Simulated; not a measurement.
# Lattice dynamics of PbF2 (Fluorocronite, Fm-3m), part 2 of 2

Aim: the vibrations of PbF2 (Fluorocronite, Fm-3m), their spectra, and whether the structure is stable.

DFT PBE, scalar-relativistic, plane waves, PAW.

So far. Step 3 (Tight relaxation): The forces vanish by symmetry and the pressure is 0.003 GPa, within the tolerances set. The cell now holds 18.01 Å³/atom. The relaxed cell has a = 6.001 Å (conventional setting).

The database entry behind the starting cell differs from later determinations by our own check (0.1 to 0.3 % short, probably kX units), so it need not match the best structure at ambient conditions.

## 4. Modes at Γ

The zone centre is the only wavevector solved here; it holds the modes that light can see, as far as symmetry allows. The response to a homogeneous field gives the Born charges and the dielectric tensor.

The input, input.yaml:

```yaml
crystal:
  lattice:
    - [0.0, 3.0003602658, 3.0003602658]
    - [3.0003602658, 0.0, 3.0003602658]
    - [3.0003602658, 3.0003602658, 0.0]
  atoms:
    - { symbol: Pb, position: [0.0, 0.0, 0.0] }
    - { symbol: F, position: [0.25, 0.25, 0.25] }
    - { symbol: F, position: [0.75, 0.75, 0.75] }
kpoints:
  mp_grid: { grid: [6, 6, 6] }
hamiltonian:
  xc: pbe
scf:
  occupations: { method: fixed }
output:
  eigenvalues: true
phonons:
  method: dfpt
  dielectric: true
  rigid_motions: translations
```

The run is started by

```bash
$ dft run input.yaml --threads 4 --pin off --max-ram 7168MiB --backend cpu --events-out ev --progress --plain --runs-dir out
```

Numbers of over 12 decimals in the logs are rounded to 6 here.

Output:

```text
[...]
Crystal: 3 atoms, lattice volume = 54.019 Å³
Basis set: ecut = 420 eV, 1067 PW (Γ), exchange–correlation on 60×60×60 points (8 copies of the dense FFT grid, shifted against one another)
Bands: 18, of which v1, the nominal top of the filled ones, is band 14 counted from 1 (13 counted from 0)
Symmetry: 48 space group operations
k-points: 46 of 216 (irreducible under 4 space group operations, time reversal used)
[...]
SCF iter   1: F=—  HF=-13524.712745 eV  |F-HF|=—  |Δ(HF+E_count)|=         —  Δρ=5.01e-4  dr2=6.43e-5  ethr=1.77e-3  ⟨swp⟩=4.9  Hψ=3547  notcnv=0  defer=82
[...]
SCF iter   7: F=-13524.711850 eV  HF=-13524.711850 eV  |F-HF|=5.46e-11  |Δ(HF+E_count)|=   1.58e-9  Δρ=6.42e-7  dr2=8.91e-11  ethr=1.00e-12  ⟨swp⟩=7.1  Hψ=5487  notcnv=0
SCF 1 converged in 7 iterations: F = -13524.711850 eV  dr2 = 8.91e-11
[...]
NSCF: frozen V_eff on 2 k-points
DFPT response loops at Γ: preconditioner auto → none (the input reference at scf.mixing.eps_inf says where Resta's filter doesn't serve); β = 0.50; Broyden in place of MSR1
SCF converged after 7 iterations
Free energy (F): -13524.711850 eV
[...]
Internal energy: -13524.711850 eV  (E = F + TS)
E sigma→0 (E₀):  -13524.711850 eV
Fermi energy:    4.461435 eV
[...]
--- Band table (eV; the first three rows and the last of 46) ---
  k-point 0: bands = [... 10 lower, 2.2253, 2.7114, 2.7114, 2.7114, 11.2064, 11.2064, 11.2064, 15.0185]
  k-point 1: bands = [... 10 lower, 2.1795, 2.6693, 2.6693, 3.2827, 10.4312, 11.4069, 11.4069, 16.3702]
  k-point 2: bands = [... 10 lower, 2.0906, 2.5848, 2.5848, 4.1059, 9.6915, 11.8149, 11.8149, 17.5443]
  k-point 45: bands = [... 10 lower, 2.0345, 2.9810, 3.0349, 4.4562, 10.1541, 10.7963, 12.0438, 14.9577]
--- Phonons (Γ-DFPT): 2 representative perturbations + reference, on 46 of 216 k-points (Σ response iterations 8) ---
  k mesh reduced under 4 symmetry operations, with k and −k counted as one. Each operation leaves every solved perturbation unchanged. A smaller set is not considered because the run solves the response to a homogeneous field
  ASR residual: 3.552e-4 → 0.000e0 eV/Å²; symmetrization residual: 3.343e-7 eV/Å²
  ASR residual per site (eV/Å²): 3.55e-4 2.48e-4 2.48e-4
  Γ frequencies (cm⁻¹): 0.00 0.00 0.00 94.20 94.20 94.20 236.24 236.24 236.24
  ε∞ (high-frequency dielectric tensor):
        3.290378    -0.000000     0.000000
        0.000000     3.290378     0.000000
       -0.000000    -0.000000     3.290378
  ε⁰ (static dielectric tensor: ions relaxed, cell fixed):
       35.387272     0.000000    -0.000000
        0.000000    35.387272     0.000000
       -0.000000     0.000000    35.387272
  ε⁰ − ε∞ (ionic part):
       32.096894     0.000000    -0.000000
        0.000000    32.096894     0.000000
       -0.000000     0.000000    32.096894
  softest optical mode at Γ: 94.20 cm⁻¹; the repairs (sum rule, projections) moved no ω² at Γ by more than (1.89 cm⁻¹)²
  Born effective charges Z* (e; rows j = field, columns β = displacement):
    site 0:
         3.16863   -0.00000   -0.00000
         0.00000    3.16863    0.00000
         0.00000    0.00000    3.16863
    site 1:
        -1.58431   -0.00000    0.00000
         0.00000   -1.58431   -0.00000
         0.00000   -0.00000   -1.58431
    site 2:
        -1.58431    0.00000   -0.00000
        -0.00000   -1.58431    0.00000
         0.00000   -0.00000   -1.58431
  Z* charge neutrality: 4.448e-5 e pre-enforcement
  k-mesh period / interband length: 25.5 Å / 1.22 Å = 20.83 at k = (0.0000, -0.5000, -0.5000), direct gap 4.563 eV — 14 or more, which is no proof of convergence
  optical modes at Γ without the LO–TO term, one row a degenerate level:
      ω (cm⁻¹)  modes    IR ((D/Å)²/amu)
         94.20      3            21.6423
        236.24      3             0.0000
  optical modes at Γ + LO–TO along q̂ = [1.0000, 0.0000, 0.0000]:
      ω (cm⁻¹)  modes    IR ((D/Å)²/amu)
         94.20      2            14.4282
        236.24      3             0.0000
        308.93      1             7.2141
  optical modes at Γ + LO–TO along q̂ = [0.0000, 1.0000, 0.0000]:
      ω (cm⁻¹)  modes    IR ((D/Å)²/amu)
         94.20      2            14.4282
        236.24      3             0.0000
        308.93      1             7.2141
  optical modes at Γ + LO–TO along q̂ = [0.0000, 0.0000, 1.0000]:
      ω (cm⁻¹)  modes    IR ((D/Å)²/amu)
         94.20      2            14.4282
        236.24      3             0.0000
        308.93      1             7.2141
```

The job ended after 6.3 s (4 threads of Arm Neoverse V1, shared host; peak memory 0.51 GiB).

Numbers from this step:

```yaml
sum_rule_residual_before_enforcement: 3.55e-4 eV/Å²
miss_of_the_charge_sum_rule: 4.45e-5 e
point_group: m-3m
highest_optical_mode_at_the_zone_centre_no_lo_to_term: 236.2 cm⁻¹
lowest_optical_zone_centre_mode: 94.2 cm⁻¹
mean_high_frequency_dielectric_constant: 3.290
largest_born_charge_third_of_the_trace: 3.169 e
mean_static_dielectric_constant: 35.39
top_of_the_zone_centre_spectrum_with_the_field: 308.9 cm⁻¹
```

Without the LO-TO term. Patterns of degenerate modes are one choice out of their space. Modes at Γ, with each element's share of the kinetic energy:

```tsv
mode	frequency (cm⁻¹)	symmetry	Pb %	F %
1	0.0	acoustic	85	15
2	0.0	acoustic	85	15
3	0.0	acoustic	85	15
4	94.2	T1u	15	85
5	94.2	T1u	15	85
6	94.2	T1u	15	85
7	236.2	T2g	0	100
8	236.2	T2g	0	100
9	236.2	T2g	0	100
```

Displacements in mode 4 (94.2 cm⁻¹), the largest set to 1:
```
Pb1  0.00 -0.04 -0.18
F2   0.00  0.20  1.00
F3   0.00  0.20  1.00
```

Displacements in mode 7 (236.2 cm⁻¹), the largest set to 1:
```
Pb1  0.00  0.00  0.00
F2   0.00  0.14 -1.00
F3   0.00 -0.14  1.00
```

Optical modes at the zone centre, without and with the macroscopic field of the longitudinal modes; each column is sorted by frequency, so a row need not hold one and the same mode. Modes with and without the field, by row:

```tsv
rank among optical modes	no field (cm⁻¹)	q along (1, 0, 0) (cm⁻¹)
1	94.2	94.2
2	94.2	94.2
3	94.2	236.2
4	236.2	236.2
5	236.2	236.2
6	236.2	308.9
```

Born charge (rows field, columns displacement) (e), principal values of the symmetric part by kind of site:

```tsv
atom	atoms with these values	low	middle	high	mean
Pb1	1	3.17	3.17	3.17	3.17
F2	2	-1.58	-1.58	-1.58	-1.58
```

In full for F2:

```
-1.58  0.00  0.00
 0.00 -1.58  0.00
 0.00  0.00 -1.58
```

High-frequency dielectric tensor:

```
3.29 0.00 0.00
0.00 3.29 0.00
0.00 0.00 3.29
```

Static dielectric tensor (ions relaxed, fixed cell):

```
35.39  0.00  0.00
 0.00 35.39  0.00
 0.00  0.00 35.39
```

Transverse modes. Lines of the infrared spectrum (strongest = 100):

```tsv
position (cm⁻¹)	label	relative intensity
94	T1u	100
236	T2g	0.0
```

Before it was imposed, the acoustic sum rule was missed by 3.6e-4 eV/Å² and the charge sum rule by 4.4e-5 e. Small misses are needed for a sound result but don't prove that mesh and cutoff are converged. The lowest optical mode is real, 94.2 cm⁻¹.

## 5. Summary of results

| Property | Result |
| --- | --- |
| space group after relaxation (within 0.01 Å) | Fm-3m |
| volume per atom | 18.0 Å³ |
| gap on the k-mesh | 4.43 eV |
| highest optical mode at the zone centre (no LO-TO term) | 236 cm⁻¹ |
| top of the zone-centre spectrum with the field | 309 cm⁻¹ |
| lowest optical zone-centre mode | 94.2 cm⁻¹ |
| mean high-frequency dielectric constant | 3.29 |
| mean static dielectric constant | 35.4 |
| largest Born charge (third of the trace) | 3.17 e |
| imaginary modes at Γ (the only wavevector solved) | none |

In words: The structure is stable against zone-centre distortions, since no mode there is imaginary; other wavevectors were not solved, so zone-boundary instabilities are untested. Without the field, the optical modes at Γ span 94 to 236 cm⁻¹. No dispersion was computed. The highest mode in this list at Γ, 236.2 cm⁻¹, is mostly motion of F (100 % of the kinetic energy). With the macroscopic field of the longitudinal modes the top of the zone-centre spectrum lies at 309 cm⁻¹, against 236 cm⁻¹ without it. Lattice motion raises the mean dielectric constant from 3.290 to 35.39. The strongest infrared line is at 94 cm⁻¹. Spin-orbit coupling is left out, which can matter for the heavy elements here. These are harmonic frequencies at zero temperature: anharmonic shifts, linewidths and thermal expansion are left out.

[Logs are printed without paths, hosts, clocks, repeated set-up lines and the standing remarks that a program may print on its own settings, such as how far it seeks lower states.]

[Hosts, paths, dates, database ids (printed as entryN), source tags and the programs' standing remarks are cut or masked in the printed files.]
